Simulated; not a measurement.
# SrHfO3 (Pm-3m): following an unstable mode, part 2 of 2

Aim: this structure of SrHfO3 (Pm-3m) is to be tested for unstable modes, and one is followed downhill.

DFT PBEsol, scalar-relativistic, plane waves, PAW; PAW set soft_1.

So far, highest frequency on the path or at a solved wavevector (cm⁻¹): step 2 (response at finite wavevector) 866. Also lowest frequency on the path (cm⁻¹): step 2 -176.

**4. The mode frozen in, largest atomic shift 0.32 Å**

The atoms are moved along the unstable eigenvector, the largest shift by 0.32 Å, with the cell fixed.

The input, input.yaml:

```yaml
crystal:
  lattice:
    - [4.1062438811, 4.1062438811, 0.0]
    - [4.1062438811, 0.0, 4.1062438811]
    - [4.1062438811, 0.0, -4.1062438811]
  atoms:
    - { symbol: Sr, position: [0.5, 0.25, 0.75] }
    - { symbol: Sr, position: [0.5, 0.75, 0.25] }
    - { symbol: Hf, position: [0.0, 0.0, 1.0] }
    - { symbol: Hf, position: [0.0, 0.5, 0.5] }
    - { symbol: O, position: [0.0551049028, 0.75, 0.6948950972] }
    - { symbol: O, position: [-0.0551049028, 0.25, 0.3051049028] }
    - { symbol: O, position: [0.5, 0.1948950972, 0.25] }
    - { symbol: O, position: [0.5, 0.8051049028, 0.75] }
    - { symbol: O, position: [-0.0551049028, 0.3051049028, 0.8051049028] }
    - { symbol: O, position: [0.0551049028, 0.6948950972, 0.1948950972] }
kpoints:
  mp_grid: { grid: [6, 6, 6] }
hamiltonian:
  xc: pbesol
  pseudopotentials: { kind: paw, paw: { folder: soft_1 }, xc_functional: pbe }
scf:
  occupations: { method: gaussian, width: 0.02 }
output:
  forces: true
  stress: true
  eigenvalues: true
```

On the command line:

```
> dft run input.yaml --threads 4 --pin off --max-ram 10240MiB --backend cpu --events-out ev --progress --plain --runs-dir out
```

Numbers of over 12 decimals in the logs are rounded to 6 here.

Log:

```text
[...]
Crystal: 10 atoms, lattice volume = 138.473 Å³
Basis set: ecut = 420 eV, 2733 PW (Γ), exchange–correlation on 80×80×80 points (8 copies of the dense FFT grid, shifted against one another)
Bands: 65, of which v1, the nominal top of the filled ones, is band 54 counted from 1 (53 counted from 0)
Symmetry: 12 space group operations
[...]
k-points: 32 of 216
[...]
k-point 0: bands = [... 50 lower, 9.9198, 9.9269, 9.9269, 10.0356, 14.1210, 14.1282, 14.1282, 15.0645, ... 5 higher]
  k-point 1: bands = [... 50 lower, 9.7835, 9.8974, 9.9250, 9.9579, 14.4084, 14.4239, 14.4381, 15.4903, ... 5 higher]
  k-point 2: bands = [... 50 lower, 9.5084, 9.7640, 9.7916, 9.8443, 15.0643, 15.0844, 15.1913, 16.3234, ... 5 higher]
  k-point 31: bands = [... 50 lower, 9.4296, 9.4296, 9.5533, 9.5533, 15.8909, 15.8909, 15.8909, 15.8909, ... 5 higher]
[key lines of the parts left out:]
SCF converged after 10 iterations
Free energy (F): -41565.904490 eV
Fermi energy:    12.085920 eV
P = ⅓ Tr σ = -2.7461 GPa (-27.461 kbar)
```

Elapsed: 6.6 s, on 4 threads of Arm Neoverse V1, shared host; peak memory 0.63 GiB.

Numbers from this step:

- pressure: -2.746 GPa
- gap on the k-mesh: 4.070 eV
- energy from the undistorted cell: -34.33 meV/atom

The energy, extrapolated to zero smearing, is -34.33 meV/atom against the undistorted cell.

The run ends at a pressure of -2.75 GPa, with forces up to 0.14 eV/Å.

**5. Energy along the mode, all amplitudes (two of the runs are shown above)**

An imaginary frequency means negative curvature, so the energy should fall and then rise again as anharmonic terms take over.

This step gave:

```yaml
depth_at_the_lowest_point_sampled: 34.33 meV/atom
largest_atomic_shift_at_that_point: 0.32 Å
```

Energy from the parent against largest atomic shift:

```csv
largest atomic shift (Å),energy from the parent (meV/atom)
0.000,0
0.040,-0.868
0.080,-3.40
0.140,-9.88
0.220,-21.5
0.320,-34.3
0.450,-29.2
0.600,50.9
```

Displacement at unit largest shift by atom:

```csv
atom,x (Å),y (Å),z (Å),size
Sr1,0.000,0.000,0.000,0.000
Sr2,0.000,0.000,0.000,0.000
Hf3,0.000,0.000,0.000,0.000
Hf4,0.000,0.000,0.000,0.000
O5,0.000,0.707,0.707,1.000
O6,0.000,-0.707,-0.707,1.000
O7,-0.707,0.000,-0.707,1.000
O8,0.707,0.000,0.707,1.000
O9,0.707,-0.707,0.000,1.000
O10,-0.707,0.707,0.000,1.000
```

The lowest of the steps tried is at 0.32 Å, 34.3 meV/atom below the parent; the bottom of the well need not coincide with a step.

**6. Relaxing from the distorted cell**

Starting from the lowest point found, all atoms and the cell are let go, so that strain and other modes of the same symmetry can join in.

Edit input.yaml of step 4 so:

```diff
@@ -22,3 +22,3 @@
 scf:
-  occupations: { method: gaussian, width: 0.02 }
+  occupations: { method: fixed }
 output:
@@ -27 +27,6 @@
   eigenvalues: true
+relax:
+  adjacent_minimum: "off"
+  f_tol: 0.002
+  max_steps: 120
+  cell: { stress_tol: 0.03 }
```

Log:

```text
[...]
Crystal: 10 atoms, lattice volume = 138.473 Å³
Basis set: ecut = 420 eV, 2733 PW (Γ), exchange–correlation on 80×80×80 points (8 copies of the dense FFT grid, shifted against one another)
Bands: 65, of which v1, the nominal top of the filled ones, is band 54 counted from 1 (53 counted from 0)
Symmetry: 12 space group operations
[...]
k-points: 32 of 216
[...]
SCF iter   1: F=—  HF=-41568.327911 eV  |F-HF|=—  |Δ(HF+E_count)|=         —  Δρ=9.22e-2  dr2=9.43e0  ethr=3.10e-3  ⟨swp⟩=5.3  Hψ=7163  notcnv=0  defer=247
[...]
SCF iter  10: F=-41565.904490 eV  HF=-41565.904490 eV  |F-HF|=3.20e-10  |Δ(HF+E_count)|=   6.21e-9  Δρ=1.31e-6  dr2=1.65e-9  ethr=9.26e-11  ⟨swp⟩=17.2  Hψ=13105  notcnv=0
SCF 1 converged in 10 iterations: F = -41565.904490 eV  dr2 = 1.65e-9
[...]
relax step   1: F+E_penalty+E_count = -41565.90449028 eV  Δ(F+E_penalty+E_count) = +0.000e0 eV  max|allowed force component| = 1.009e-1 eV/Å  Δτ_max = 0.0000 Å  P = -2.746 GPa  Ω = 138.473 Å³  (10 SCF iters, dr2 threshold 1.00e-7 eV, accepted)
Crystal: 10 atoms, lattice volume = 134.481 Å³
Basis set: ecut = 420 eV, 2661 PW (Γ), exchange–correlation on 80×80×80 points (8 copies of the dense FFT grid, shifted against one another)
[...]
iter 1 solved again at ethr=1.39e-5 eV; its pass at ethr=3.10e-3 eV (dr2=1.50e-2 eV) is discarded
[...]
SCF iter   7: F=-41565.958897 eV  HF=-41565.958897 eV  |F-HF|=8.68e-8  |Δ(HF+E_count)|=   2.28e-7  Δρ=1.10e-5  dr2=8.86e-8  ethr=9.26e-10  ⟨swp⟩=13.8  Hψ=14051  notcnv=0
SCF 2 converged in 7 iterations: F = -41565.958897 eV  dr2 = 8.86e-8
relax step   2: F+E_penalty+E_count = -41565.95889701 eV  Δ(F+E_penalty+E_count) = -5.441e-2 eV  max|allowed force component| = 6.561e-2 eV/Å  Δτ_max = 0.0457 Å  P = +1.517 GPa  Ω = 134.481 Å³  energy of the carried Pulay correction = +9.450e-3 eV  (7 SCF iters, dr2 threshold 1.00e-6 eV, accepted)
Crystal: 10 atoms, lattice volume = 134.917 Å³
Basis set: ecut = 420 eV, 2685 PW (Γ), exchange–correlation on 80×80×80 points (8 copies of the dense FFT grid, shifted against one another)
[...]
SCF iter   5: F=-41565.966214 eV  HF=-41565.966215 eV  |F-HF|=5.89e-7  |Δ(HF+E_count)|=   2.32e-6  Δρ=3.00e-5  dr2=7.84e-7  ethr=9.26e-10  ⟨swp⟩=12.7  Hψ=14574  notcnv=0
SCF 3 converged in 5 iterations: F = -41565.966214 eV  dr2 = 7.84e-7
relax step   3: F+E_penalty+E_count = -41565.96621424 eV  Δ(F+E_penalty+E_count) = -7.317e-3 eV  max|allowed force component| = 2.427e-2 eV/Å  Δτ_max = 0.0109 Å  P = +0.969 GPa  Ω = 134.917 Å³  energy of the carried Pulay correction = +8.406e-3 eV  (5 SCF iters, dr2 threshold 1.00e-6 eV, accepted)
[...]
relax step   4: F+E_penalty+E_count = -41565.96863395 eV  Δ(F+E_penalty+E_count) = -2.420e-3 eV  max|allowed force component| = 1.560e-2 eV/Å  Δτ_max = 0.0142 Å  P = -0.437 GPa  Ω = 135.728 Å³  energy of the carried Pulay correction = +6.469e-3 eV  (6 SCF iters, dr2 threshold 1.00e-6 eV, accepted)
[...]
relax step   5: F+E_penalty+E_count = -41565.97013378 eV  Δ(F+E_penalty+E_count) = -1.500e-3 eV  max|allowed force component| = 3.674e-4 eV/Å  Δτ_max = 0.0054 Å  P = -0.006 GPa  Ω = 135.481 Å³  energy of the carried Pulay correction = +7.057e-3 eV  (5 SCF iters, dr2 threshold 7.93e-7 eV, accepted)
[...]
relax step   6: F+E_penalty+E_count = -41565.96371604 eV  Δ(F+E_penalty+E_count) = +6.418e-3 eV  max|allowed force component| = 2.972e-4 eV/Å  Δτ_max = 0.0000 Å  P = -0.093 GPa  Ω = 135.481 Å³  stress off target by 1.22e-1 GPa  SCF on the basis re-selected at this cell (its energy is not comparable with the rows above)  (8 SCF iters)
[...]
relax step   7: F+E_penalty+E_count = -41565.96392733 eV  Δ(F+E_penalty+E_count) = -2.113e-4 eV  max|allowed force component| = 1.385e-5 eV/Å  Δτ_max = 0.0005 Å  P = -0.004 GPa  Ω = 135.404 Å³  energy of the carried Pulay correction = +1.833e-4 eV  (4 SCF iters, dr2 threshold 3.73e-8 eV, accepted)
[...]
SCF iter   1: F=—  HF=-41565.963755 eV  |F-HF|=—  |Δ(HF+E_count)|=         —  Δρ=6.75e-6  dr2=3.66e-8  ethr=1.12e-6  ⟨swp⟩=3.9  Hψ=13022  notcnv=0  defer=284
eigensolver tolerance schedule: the retry pair's looser diagonalisation over-reported the residual by 33045.11 of it (diagonalisation noise at an unbounded share of the residual, at the tolerance the schedule requests for it); recorded, not acted on — ethr = c·dr2/N_el stays at c = 1.0e-1
[...]
SCF iter   2: F=—  HF=-41565.963764 eV  |F-HF|=—  |Δ(HF+E_count)|=   8.93e-6  Δρ=4.13e-6  dr2=1.95e-8  ethr=3.39e-11  ⟨swp⟩=4.1  Hψ=6370  notcnv=0  defer=278
[...]
SCF iter   6: F=-41565.963764 eV  HF=-41565.963764 eV  |F-HF|=0.00e0  |Δ(HF+E_count)|=  1.46e-11  Δρ=1.20e-7  dr2=1.39e-11  ethr=1.00e-12  ⟨swp⟩=4.9  Hψ=7713  notcnv=0
SCF 8 converged in 6 iterations: F = -41565.963764 eV  dr2 = 1.39e-11
relax step   8: F+E_penalty+E_count = -41565.96376420 eV  Δ(F+E_penalty+E_count) = +1.631e-4 eV  max|allowed force component| = 2.904e-5 eV/Å  Δτ_max = 0.0000 Å  P = -0.006 GPa  Ω = 135.404 Å³  stress off target by 7.97e-3 GPa  SCF on the basis re-selected at this cell (its energy is not comparable with the rows above)  (6 SCF iters)
[...]
SCF converged after 6 iterations
Free energy (F): -41565.963764 eV
[...]
Internal energy: -41565.963764 eV  (E = F + TS)
E sigma→0 (E₀):  -41565.963764 eV
Fermi energy:    10.349026 eV
[...]
--- Forces (eV/Å), atoms counted from 1 ---
  atom   1  Sr    -0.00000000    -0.00000000     0.00000000
  atom   2  Sr     0.00000000     0.00000000    -0.00000000
  atom   3  Hf     0.00000000     0.00000000     0.00000000
  atom   4  Hf     0.00000000     0.00000000     0.00000000
  atom   5  O     -0.00000000    -0.00002904    -0.00002904
  atom   6  O      0.00000000     0.00002904     0.00002904
  atom   7  O      0.00002904    -0.00000000     0.00002904
  atom   8  O     -0.00002904     0.00000000    -0.00002904
  atom   9  O     -0.00002904     0.00002904     0.00000000
  atom  10  O      0.00002904    -0.00002904    -0.00000000
  max |Σ_I F_I| component: 3.47e-18 eV/Å
--- Stress (GPa, compression-positive) ---
       -0.005576      -0.001198       0.001198
       -0.001198      -0.005576       0.001198
        0.001198       0.001198      -0.005576
  P = ⅓ Tr σ = -0.0056 GPa (-0.056 kbar)
--- Band table (eV; the first three rows and the last of 32) ---
  k-point 0: bands = [... 50 lower, 10.0585, 10.1749, 10.1749, 10.3490, 14.4175, 14.5330, 14.5330, 15.6233, ... 7 higher]
  k-point 1: bands = [... 50 lower, 9.9971, 10.1198, 10.1492, 10.2161, 14.7097, 14.8167, 14.8193, 16.0392, ... 7 higher]
  k-point 2: bands = [... 50 lower, 9.7862, 10.0075, 10.0835, 10.1156, 15.3461, 15.4719, 15.5493, 16.7135, ... 7 higher]
  k-point 31: bands = [... 50 lower, 9.6672, 9.6672, 9.7534, 9.7534, 16.2359, 16.2359, 16.2516, 16.2516, ... 7 higher]
--- Relaxed structure (6 steps of the walk, 6 accepted, 2 SCFs on fresh bases) ---
  F+E_penalty+E_count = -41565.96376420 eV   max|allowed force component| = 2.904e-5 eV/Å   (the final SCF, on the basis selected at the relaxed cell)
  cell:  # Å, volume = 135.4040 Å³
    - [4.064658, 4.064658, 0.022114]
    - [4.086771, 0.0, 4.086771]
    - [4.064658, -0.022114, -4.064658]
  atoms:
    - { symbol: Sr, position: [0.500000, 0.250000, 0.75] }
    - { symbol: Sr, position: [0.500000, 0.75, 0.250000] }
    - { symbol: Hf, position: [0.0, 0.0, 1.0] }
    - { symbol: Hf, position: [-5.581947122405839e-19, 0.5, 0.5] }
    - { symbol: O, position: [0.066445, 0.75, 0.683555] }
    - { symbol: O, position: [-0.066445, 0.25, 0.316445] }
    - { symbol: O, position: [0.5, 0.183555, 0.250000] }
    - { symbol: O, position: [0.5, 0.816445, 0.750000] }
    - { symbol: O, position: [-0.066445, 0.316445, 0.816445] }
    - { symbol: O, position: [0.066445, 0.683555, 0.183555] }
```

Wall time 42 s (4 threads); peak memory 0.65 GiB; 2.7 min of CPU time.

The steps of the relaxation:

```csv
step,energy less that of the first step (eV),largest force component (eV/Å),pressure (GPa),volume (Å³)
1,0.0000,0.1009,-2.75,138.47
2,-0.0544,0.0656,1.52,134.48
3,-0.0617,0.0243,0.97,134.92
4,-0.0641,0.0156,-0.44,135.73
5,-0.0656,0.0004,-0.01,135.48
6*,-0.0592,0.0003,-0.09,135.48
7,-0.0594,0.0000,0.00,135.40
8*,-0.0593,0.0000,-0.01,135.40
```

Relaxation steps marked * repeat the geometry before them on a plane-wave basis chosen anew for their cell, so energy and pressure can jump there.

Forces are held to the 12 operations that the run works with; a distortion that breaks them can't arise in this run.

```csv
"conventional cell, symmetrised",before,after,change
a (Å),5.807,5.780,-0.5 %
b (Å),5.807,5.780,-0.5 %
c (Å),14.224,14.042,-1.3 %
volume (Å³/atom),13.85,13.54,-2.2 %
```

The atoms that moved most (Å, as changes of fractional coordinates times the final cell):

```csv
atom,dx,dy,dz,length
O8,0.046,0.000,0.046,0.066
O9,0.046,-0.046,0.000,0.066
O5,0.000,0.046,0.046,0.066
O6,0.000,-0.046,-0.046,0.066
O10,-0.046,0.046,0.000,0.066
O7,-0.046,0.000,-0.046,0.066
```

Numbers from this step:

* pressure: -0.005576 GPa
* gap on the k-mesh: 4.068 eV
* volume per atom: 13.54 Å³

The distorted start has space group R-3c; the relaxation ends in R-3c.

**7. The new phase in its own primitive cell**

The relaxed structure is symmetrised, reduced to its primitive cell and relaxed tightly, as its phonons need.

input.yaml, the sections that differ from step 6:

```yaml
crystal:
  lattice:
    - [2.8897836004, 1.6684173396, 4.6806949381]
    - [-2.8897836004, 1.6684173396, 4.6806949381]
    - [0.0, -3.3368346792, 4.6806949381]
  atoms:
    - { symbol: Sr, position: [0.75, 0.75, 0.75] }
    - { symbol: Sr, position: [0.25, 0.25, 0.25] }
    - { symbol: Hf, position: [0.5, 0.5, 0.5] }
    - { symbol: Hf, position: [0.0, 0.0, 0.0] }
    - { symbol: O, position: [0.25, 0.8164449021, 0.6835550979] }
    - { symbol: O, position: [0.75, 0.1835550979, 0.3164449021] }
    - { symbol: O, position: [0.6835550979, 0.25, 0.8164449021] }
    - { symbol: O, position: [0.3164449021, 0.75, 0.1835550979] }
    - { symbol: O, position: [0.8164449021, 0.6835550979, 0.25] }
    - { symbol: O, position: [0.1835550979, 0.3164449021, 0.75] }
relax:
  adjacent_minimum: "off"
  f_tol: 0.001
  max_steps: 60
  cell: { stress_tol: 0.01 }
# kpoints, hamiltonian, scf, output: as in step 6
```

Log:

```text
[...]
Crystal: 10 atoms, lattice volume = 135.404 Å³
Basis set: ecut = 420 eV, 2685 PW (Γ), exchange–correlation on 80×80×80 points (8 copies of the dense FFT grid, shifted against one another)
Bands: 65, of which v1, the nominal top of the filled ones, is band 54 counted from 1 (53 counted from 0)
Symmetry: 12 space group operations
[...]
k-points: 32 of 216
[...]
- { symbol: Hf, position: [0.500000, 0.500000, 0.500000] }
    - { symbol: Hf, position: [0.0, 0.0, 0.0] }
    - { symbol: O, position: [0.250000, 0.816445, 0.6835550979] }
    - { symbol: O, position: [0.75, 0.183555, 0.3164449021] }
    - { symbol: O, position: [0.683555, 0.250000, 0.8164449021] }
    - { symbol: O, position: [0.316445, 0.750000, 0.183555] }
    - { symbol: O, position: [0.8164449021, 0.683555, 0.25] }
    - { symbol: O, position: [0.183555, 0.316445, 0.750000] }
[key lines of the parts left out:]
SCF converged after 7 iterations
Free energy (F): -41565.963764 eV
Fermi energy:    10.349025 eV
P = ⅓ Tr σ = -0.0056 GPa (-0.056 kbar)
```

Run time: 12 s. Hardware: 4 threads; peak memory 0.64 GiB.

Little changed from the start: no atom moved by 0.005 Å and no cell edge by 0.1 %.

Numbers from this step:

| Property | Result |
| --- | --- |
| pressure | -0.005583 GPa |
| direct gap on mesh | 4.068 eV |

The largest force component left is 0.041 meV/Å and the pressure is -0.006 GPa, within the tolerances set. The cell now holds 13.54 Å³/atom.

**8. Outcome**

```
unstable mode of the parent                                                      : q = (-0.5, -0.5, -0.5), 176i cm⁻¹
depth at the lowest point sampled                                                : 34.3 meV/atom
largest atomic shift at that point                                               : 0.32 Å
space group reached (within 0.01 Å)                                              : R-3c
energy gained over the parent (first relaxation, on the mesh of the frozen mode) : 40.3 meV/atom
volume per atom, phase reached                                                   : 13.5 Å³
gap on the k-mesh, phase reached                                                 : 4.07 eV
```

In words: Along this mode the structure falls into R-3c, 40.3 meV/atom below the parent. At the parent's cell the well is 34.33 meV/atom deep on the steps tried, with its lowest point at a shift of 0.32 Å. Relaxing atoms and cell changes the gain by +5.93 meV/atom against the lowest step (energies at zero smearing). The modes of the phase reached were not computed on this path. Of the 4 patterns followed to their end from this parent, this one ends 2.22 meV/atom above the lowest, Imma. Each path keeps the symmetry of its pattern, so a lower phase may lie along a pattern not tried. Spin-orbit coupling is left out, which can matter for the heavy elements here. The PAW files were made for PBE and serve the other functionals too.

[Logs are printed without paths, hosts, clocks, repeated set-up lines and the standing remarks that a program may print on its own settings, such as how far it seeks lower states.]

[Hosts, paths, dates, database ids (printed as entryN), source tags and the programs' standing remarks are cut or masked in the printed files.]
